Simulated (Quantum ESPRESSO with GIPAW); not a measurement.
# K3YF6: which site gives which 39K line?

The values are calculated: DFT, PBEsol, plane-wave PAW (pslibrary 1.0.0 recipes), scalar-relativistic, GIPAW shieldings (Quantum ESPRESSO with GIPAW, a patched development version). Shieldings are without the macroscopic shape term, which is common to all sites.

```cif
data_structure
_symmetry_space_group_name_H-M 'P 1'
_symmetry_Int_Tables_number 1
_cell_length_a 6.2823
_cell_length_b 6.5671
_cell_length_c 10.7795
_cell_angle_alpha 90.000
_cell_angle_beta 124.171
_cell_angle_gamma 90.000
_cell_volume 367.95
loop_
_atom_site_label
_atom_site_type_symbol
_atom_site_fract_x
_atom_site_fract_y
_atom_site_fract_z
_atom_site_occupancy
Y1 Y 0.00000 0.00000 0.00000 1
Y2 Y 0.00000 0.50000 0.50000 1
K3 K 0.50000 0.50000 0.00000 1
K4 K 0.50000 0.00000 0.50000 1
K5 K 0.27692 0.44581 0.25783 1
K6 K 0.72308 0.94581 0.24217 1
K7 K 0.72308 0.55419 0.74217 1
K8 K 0.27692 0.05419 0.75783 1
F9 F 0.67062 0.82242 0.94986 1
F10 F 0.32938 0.32242 0.55014 1
F11 F 0.32938 0.17758 0.05014 1
F12 F 0.67062 0.67758 0.44986 1
F13 F 0.75293 0.23251 0.42324 1
F14 F 0.24707 0.73251 0.07676 1
F15 F 0.24707 0.76749 0.57676 1
F16 F 0.75293 0.26749 0.92324 1
F17 F 0.10411 0.43620 0.72486 1
F18 F 0.89589 0.93620 0.77514 1
F19 F 0.89589 0.56380 0.27514 1
F20 F 0.10411 0.06380 0.22486 1
```

The cell is a computed entry of the Materials Project. The coordinates shown are those after relaxation (atoms relaxed).

The K sites:

```csv
site,atom no.,atoms in cell,site symmetry,surroundings,bonds (Å)
K(1),3,2,-1,KF6,2.56 to 2.65
K(2),5,4,1,KF7,2.62 to 3.09
```

The lines to be assigned:

```csv
line,σ_iso (ppm),relative area,span (ppm),skew
A,1201.0,2,25.9,0.41
B,1183.7,1,25.8,0.11
```

Q: Assign the lines to the sites.

A: A is K(2) (KF7); B is K(1) (KF6). The areas settle A and B, whose multiplicities are unique.

Measured cost of this study's runs, whether or not they are used above (PBEsol, K3YF6, 20 atoms, k-mesh 3×2×2, cutoff 55 Ry), all on 4 MPI ranks of Arm Neoverse V1, shared host:

| program | run | wall time |
| --- | --- | --- |
| Quantum ESPRESSO's pw.x | SCF | 2.7 min |
| Quantum ESPRESSO's gipaw.x | NMR shieldings | 34 min |

Each time is that of one step. Some steps read the files of earlier runs, which need not all be listed here.

[Banner, clock, file and message-heading lines were taken out of the pw.x and gipaw.x logs.]

[Logs are printed without paths, hosts, clocks, repeated set-up lines and the standing remarks that a program may print on its own settings, such as how far it seeks lower states.]

[Hosts, paths, dates, database ids (printed as entryN), source tags and the programs' standing remarks are cut or masked in the printed files.]

[This study's Quantum ESPRESSO runs used a patched development version (8.0dev).]
